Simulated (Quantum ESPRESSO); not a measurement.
## Li2O (Fm-3m): zone-centre phonons

Which modes does Li2O (Fm-3m) have at the zone centre?

Program: Quantum ESPRESSO 7.5. Level of theory: DFT LDA, scalar-relativistic, plane waves, PseudoDojo norm-conserving pseudopotentials. Results are calculated unless marked as measured.

Experimental background.

For Li2O, antifluorite (reference compound, spectrum in the supplementary information), “Metastable Cation-Disordered Niobium Tungsten Oxides as Li-ion Battery Anode Materials” (2023, arxiv:2306.08735) gives, by Raman spectroscopy: Raman mode (T2g) about 520 cm⁻¹ [reference compound quoted in passing for comparison; spectrum shown only in the …].

**1. The structure**

Symmetry: Fm-3m, No. 225, cubic system. The conventional cell has a = 4.610 Å, b = 4.610 Å, c = 4.610 Å, α = 90.00°, β = 90.00°, γ = 90.00°. Nearest to Li lie 4 O at 2.00 Å. Nearest to O lie 8 Li at 2.00 Å. Farther neighbours and most contacts between anions are not listed.

**2. A first look**

Before anything dear is run, a loose run with smearing shows whether this is a metal and how far the cell is from rest.

File probe.in:

```
 &control
    calculation='scf',
    prefix='x',
    outdir='./tmp',
    pseudo_dir='./pseudo',
    tprnfor=.true.,
    tstress=.true.,
    verbosity='high',
 /
 &system
    ibrav=2,
    celldm(1)=8.71163743,
    nat=3,
    ntyp=2,
    ecutwfc=92.0,
    occupations='smearing',
    smearing='gaussian',
    degauss=0.01,
 /
 &electrons
    conv_thr=1.0d-07,
    mixing_beta=0.7,
    electron_maxstep=100,
 /
ATOMIC_SPECIES
 Li      6.9400  Li.upf
 O      15.9990  O.upf
ATOMIC_POSITIONS crystal
 Li     0.750000000   0.750000000   0.750000000
 Li     0.250000000   0.250000000   0.250000000
 O      0.000000000   0.000000000   0.000000000
K_POINTS automatic
 6 6 6 0 0 0
```

Command:

```console
OMP_NUM_THREADS=1 mpirun -n 4 pw.x -nk 4 -in probe.in > probe.out
```

What it wrote:

```text
[banners, grids, parts of the stress and lines that vanish by symmetry left out]
Program PWSCF v.7.5
     bravais-lattice index     =            2
     lattice parameter (alat)  =       8.7116  a.u.
[...]
kinetic-energy cutoff     =      92.0000  Ry
     charge density cutoff     =     368.0000  Ry
     scf convergence threshold =      1.0E-07
[...]
Exchange-correlation= SLA  PW   NOGX NOGC
                           (   1   4   0   0   0   0   0)
[...]
48 Sym. Ops., with inversion, found
[...]
(     0          1          0      )
                  (     0          0          1      )
[...]
(  0.0000000  1.0000000  0.0000000 )
                  (  0.0000000  0.0000000  1.0000000 )
[...]
(     1          0         -1      )
                  (     0          0         -1      )
[...]
(     0          1         -1      )
                  (     0          1          0      )
[...]
( -1.0000000  0.0000000  0.0000000 )
                  (  0.0000000  1.0000000  0.0000000 )
[...]
number of k points=    16  Gaussian smearing, width (Ry)=  0.0100
[...]
End of self-consistent calculation
[...]
the Fermi energy is     3.6562 ev
!    total energy              =     -61.75121401 Ry
[...]
convergence has been achieved in   7 iterations
[...]
atom    1 type  1   force =    -0.00000000    0.00000000   -0.00000000
     atom    2 type  1   force =     0.00000000   -0.00000000    0.00000000
     atom    3 type  2   force =     0.00000000    0.00000000    0.00000000
[...]
Total force =     0.000000     Total SCF correction =     0.000000
[...]
total   stress  (Ry/bohr**3)                   (kbar)     P=      -63.59
[...]
XML data file, charge density, pseudopotentials, collected wavefunctions

   JOB DONE.
```

The job ended after 2 s (4 MPI ranks of Arm Neoverse V1, shared host; 7.8 s of CPU time).

Read from the output:

- volume per atom: 8.164 Å³
- pressure: -6.359 GPa
- gap on the k-mesh: 4.840 eV

A gap of 4.8 eV opens on this mesh, so the crystal is taken as an insulator; the start stands at -6.4 GPa.

**3. Relaxing the cell and atoms**

The relaxation runs at a cutoff a fifth above that of the response, since stress converges more slowly with the basis than frequencies do. Forces and stress are brought to rest with tight thresholds.

File relax.in:

```
 &control
    calculation='vc-relax',
    prefix='x',
    outdir='./tmp',
    pseudo_dir='./pseudo',
    tprnfor=.true.,
    tstress=.true.,
    forc_conv_thr=2.0d-05,
    etot_conv_thr=1.0d-07,
    nstep=40,
 /
 &system
    ibrav=2,
    celldm(1)=8.71163743,
    nat=3,
    ntyp=2,
    ecutwfc=110,
    occupations='fixed',
    nbnd=8,
 /
 &electrons
    conv_thr=1.0d-11,
    mixing_beta=0.7,
    electron_maxstep=100,
 /
 &ions
 /
 &cell
    press_conv_thr=0.2,
 /
ATOMIC_SPECIES
 Li      6.9400  Li.upf
 O      15.9990  O.upf
ATOMIC_POSITIONS crystal
 Li     0.750000000   0.750000000   0.750000000
 Li     0.250000000   0.250000000   0.250000000
 O      0.000000000   0.000000000   0.000000000
K_POINTS automatic
 8 8 8 0 0 0
```

Command:

```console
OMP_NUM_THREADS=1 mpirun -n 4 pw.x -nk 4 -in relax.in > relax.out
```

What it wrote:

```text
[banners, grids, parts of the stress and lines that vanish by symmetry left out]
[banner, memory and clock lines left out]
Program PWSCF v.7.5

[...]
kinetic-energy cutoff     =     110.0000  Ry
     charge density cutoff     =     440.0000  Ry
     scf convergence threshold =      1.0E-11
[...]
energy convergence thresh.=      1.0E-07
     force convergence thresh. =      2.0E-05
     press convergence thresh. =      2.0E-01
     Exchange-correlation= SLA  PW   NOGX NOGC
                           (   1   4   0   0   0   0   0)
[...]
48 Sym. Ops., with inversion, found
[...]
number of k points=    29
[...]
End of self-consistent calculation
[...]
highest occupied, lowest unoccupied level (ev):     2.4691    7.3098
!    total energy              =     -61.75122651 Ry
[...]
convergence has been achieved in  11 iterations
[...]
atom    1 type  1   force =    -0.00000000   -0.00000000    0.00000000
     atom    2 type  1   force =     0.00000000    0.00000000    0.00000000
     atom    3 type  2   force =     0.00000000    0.00000000    0.00000000
     Total force =     0.000000     Total SCF correction =     0.000000
[...]
total   stress  (Ry/bohr**3)                   (kbar)     P=      -63.34
[...]
number of bfgs steps    =   0
[...]
CELL_PARAMETERS (alat=  8.71163743)
[...]
ATOMIC_POSITIONS (crystal)
Li               0.7500000000        0.7500000000        0.7500000000
Li               0.2500000000        0.2500000000        0.2500000000
O                0.0000000000        0.0000000000        0.0000000000
[...]
New effective cutoffs (rho, wfc):  448.65  112.39
[...]
End of self-consistent calculation
[...]
highest occupied, lowest unoccupied level (ev):     2.6910    7.5915
!    total energy              =     -61.75308534 Ry
[...]
convergence has been achieved in   6 iterations
[...]
atom    1 type  1   force =     0.00000000   -0.00000000   -0.00000000
     atom    2 type  1   force =    -0.00000000    0.00000000   -0.00000000
     atom    3 type  2   force =     0.00000000    0.00000000   -0.00000000
     Total force =     0.000000     Total SCF correction =     0.000000
[...]
total   stress  (Ry/bohr**3)                   (kbar)     P=      -39.55
[...]
number of bfgs steps    =   1
[...]
CELL_PARAMETERS (alat=  8.71163743)
[...]
ATOMIC_POSITIONS (crystal)
Li               0.7500000000        0.7500000000        0.7500000000
[...]
New effective cutoffs (rho, wfc):  463.66  116.15
[...]
End of self-consistent calculation
[...]
highest occupied, lowest unoccupied level (ev):     3.0448    8.0350
!    total energy              =     -61.75408264 Ry
[...]
convergence has been achieved in   9 iterations
[...]
atom    1 type  1   force =     0.00000000    0.00000000   -0.00000000
     atom    2 type  1   force =     0.00000000    0.00000000   -0.00000000
     atom    3 type  2   force =    -0.00000000   -0.00000000   -0.00000000
     Total force =     0.000000     Total SCF correction =     0.000000
[...]
total   stress  (Ry/bohr**3)                   (kbar)     P=        3.26
[...]
number of bfgs steps    =   2
[...]
CELL_PARAMETERS (alat=  8.71163743)
[...]
ATOMIC_POSITIONS (crystal)
[...]
New effective cutoffs (rho, wfc):  462.52  115.86
[...]
End of self-consistent calculation
[...]
highest occupied, lowest unoccupied level (ev):     3.0178    8.0013
!    total energy              =     -61.75408841 Ry
[...]
convergence has been achieved in   5 iterations
[...]
atom    1 type  1   force =    -0.00000000    0.00000000   -0.00000000
     atom    2 type  1   force =     0.00000000   -0.00000000    0.00000000
     atom    3 type  2   force =     0.00000000    0.00000000    0.00000000
     Total force =     0.000000     Total SCF correction =     0.000000
[...]
total   stress  (Ry/bohr**3)                   (kbar)     P=       -0.23
[...]
number of bfgs steps    =   3
[...]
CELL_PARAMETERS (alat=  8.71163743)
[...]
ATOMIC_POSITIONS (crystal)
[...]
New effective cutoffs (rho, wfc):  462.60  115.88
[...]
End of self-consistent calculation
[...]
highest occupied, lowest unoccupied level (ev):     3.0195    8.0035
!    total energy              =     -61.75408844 Ry
[...]
convergence has been achieved in   4 iterations
[...]
atom    1 type  1   force =    -0.00000000    0.00000000   -0.00000000
     atom    2 type  1   force =     0.00000000   -0.00000000    0.00000000
     atom    3 type  2   force =    -0.00000000   -0.00000000   -0.00000000
     Total force =     0.000000     Total SCF correction =     0.000000
[...]
total   stress  (Ry/bohr**3)                   (kbar)     P=       -0.00
[...]
bfgs converged in   5 scf cycles and   4 bfgs steps
[...]
End of BFGS Geometry Optimization
     Final enthalpy           =     -61.7540884388 Ry
     File ./tmp/x.bfgs deleted, as requested
[...]
CELL_PARAMETERS (alat=  8.71163743)
[...]
ATOMIC_POSITIONS (crystal)
[...]
Li               0.2500000000        0.2500000000        0.2500000000
O               -0.0000000000       -0.0000000000        0.0000000000
[...]
Final scf calculation at the relaxed structure.
[...]
kinetic-energy cutoff     =     110.0000  Ry
     charge density cutoff     =     440.0000  Ry
     scf convergence threshold =      1.0E-13
[...]
press convergence thresh. =      2.0E-01
     Exchange-correlation= SLA  PW   NOGX NOGC
                           (   1   4   0   0   0   0   0)
[...]
48 Sym. Ops., with inversion, found
[...]
number of k points=    29
[...]
End of self-consistent calculation
[...]
highest occupied, lowest unoccupied level (ev):     3.0195    8.0035
!    total energy              =     -61.75408629 Ry
[...]
convergence has been achieved in  13 iterations
[...]
atom    1 type  1   force =     0.00000000   -0.00000000    0.00000000
     atom    2 type  1   force =    -0.00000000    0.00000000   -0.00000000
     atom    3 type  2   force =     0.00000000    0.00000000   -0.00000000
     Total force =     0.000000     Total SCF correction =     0.000000
[...]
total   stress  (Ry/bohr**3)                   (kbar)     P=        0.01
[...]
XML data file, charge density, pseudopotentials, collected wavefunctions
```

The job ended after 23 s (4 MPI ranks; 92 s of CPU time).

Step by step:

| step | energy less that of the first step (eV) | largest force (eV/Å) | pressure (GPa) | volume (Å³) |
| --- | --- | --- | --- | --- |
| 1 | 0.0000 | 0.0000 | -6.33 | 24.49 |
| 2 | -0.0253 | 0.0000 | -3.95 | 23.71 |
| 3 | -0.0389 | 0.0000 | 0.33 | 22.57 |
| 4 | -0.0389 | 0.0000 | -0.02 | 22.65 |
| 5 | -0.0389 | 0.0000 | 0.00 | 22.65 |
| 6 | -0.0389 | 0.0000 | 0.00 | 22.65 |

| conventional cell, symmetrised | before | after | change |
| --- | --- | --- | --- |
| a (Å) | 4.610 | 4.491 | -2.6 % |
| b (Å) | 4.610 | 4.491 | -2.6 % |
| c (Å) | 4.610 | 4.491 | -2.6 % |
| volume (Å³/atom) | 8.16 | 7.55 | -7.5 % |

The relaxed structure:

```
Li O
1.0
    -2.24554    0.00000    2.24554
     0.00000    2.24554    2.24554
    -2.24554    2.24554    0.00000
Li O
2 1
Direct
  0.75000 0.75000 0.75000
  0.25000 0.25000 0.25000
  0.00000 0.00000 0.00000
```

The last row of the table of steps is pw.x's closing run on a basis chosen anew for the final cell, so its energy can jump.

This step gave:

- volume per atom: 7.549 Å³
- pressure: 0.001 GPa
- gap on the k-mesh: 4.984 eV

The volume changes by -7.5 % from the cell with which this run began.

**4. Self-consistent run for the response**

The response is built on this ground state, so it is converged far tighter than an energy would need. With a gap, occupations are fixed, which also allows the response to an electric field.

File scf.in:

```
 &control
    calculation='scf',
    prefix='x',
    outdir='./tmp',
    pseudo_dir='./pseudo',
    tprnfor=.true.,
    tstress=.true.,
 /
 &system
    ibrav=2,
    celldm(1)=8.48690945,
    nat=3,
    ntyp=2,
    ecutwfc=92.0,
    occupations='fixed',
    nbnd=8,
 /
 &electrons
    conv_thr=1.0d-12,
    mixing_beta=0.7,
    electron_maxstep=100,
 /
ATOMIC_SPECIES
 Li      6.9400  Li.upf
 O      15.9990  O.upf
ATOMIC_POSITIONS crystal
 Li     0.750000000   0.750000000   0.750000000
 Li     0.250000000   0.250000000   0.250000000
 O      0.000000000   0.000000000   0.000000000
K_POINTS automatic
 8 8 8 0 0 0
```

Command:

```console
OMP_NUM_THREADS=1 mpirun -n 4 pw.x -nk 4 -in scf.in > scf.out
```

What it wrote:

```text
[banners, grids, parts of the stress and lines that vanish by symmetry left out]
[banner, memory and clock lines left out]
Program PWSCF v.7.5

[...]
kinetic-energy cutoff     =      92.0000  Ry
     charge density cutoff     =     368.0000  Ry
     scf convergence threshold =      1.0E-12
[...]
Exchange-correlation= SLA  PW   NOGX NOGC
                           (   1   4   0   0   0   0   0)
[...]
48 Sym. Ops., with inversion, found
[...]
number of k points=    29
[...]
End of self-consistent calculation
[...]
highest occupied, lowest unoccupied level (ev):     3.0196    8.0035
!    total energy              =     -61.75407661 Ry
[...]
convergence has been achieved in  12 iterations
[...]
atom    1 type  1   force =    -0.00000000   -0.00000000    0.00000000
     atom    2 type  1   force =    -0.00000000   -0.00000000   -0.00000000
     atom    3 type  2   force =    -0.00000000   -0.00000000   -0.00000000
     Total force =     0.000000     Total SCF correction =     0.000000
[...]
total   stress  (Ry/bohr**3)                   (kbar)     P=       -0.02
[...]
XML data file, charge density, pseudopotentials, collected wavefunctions
```

Run time: 3.9 s. Hardware: 4 MPI ranks.

Numbers from this step:

```yaml
pressure: -0.002 GPa
```

The cell stands at -0.002 GPa, close enough for phonons.

(Continued in part 2 of 4.)

[Host names and launcher messages were left out of these logs when they were recorded.]

[Logs are printed without paths, hosts, clocks, repeated set-up lines and the standing remarks that a program may print on its own settings, such as how far it seeks lower states.]

[Hosts, paths, dates, database ids (printed as entryN), source tags and the programs' standing remarks are cut or masked in the printed files.]
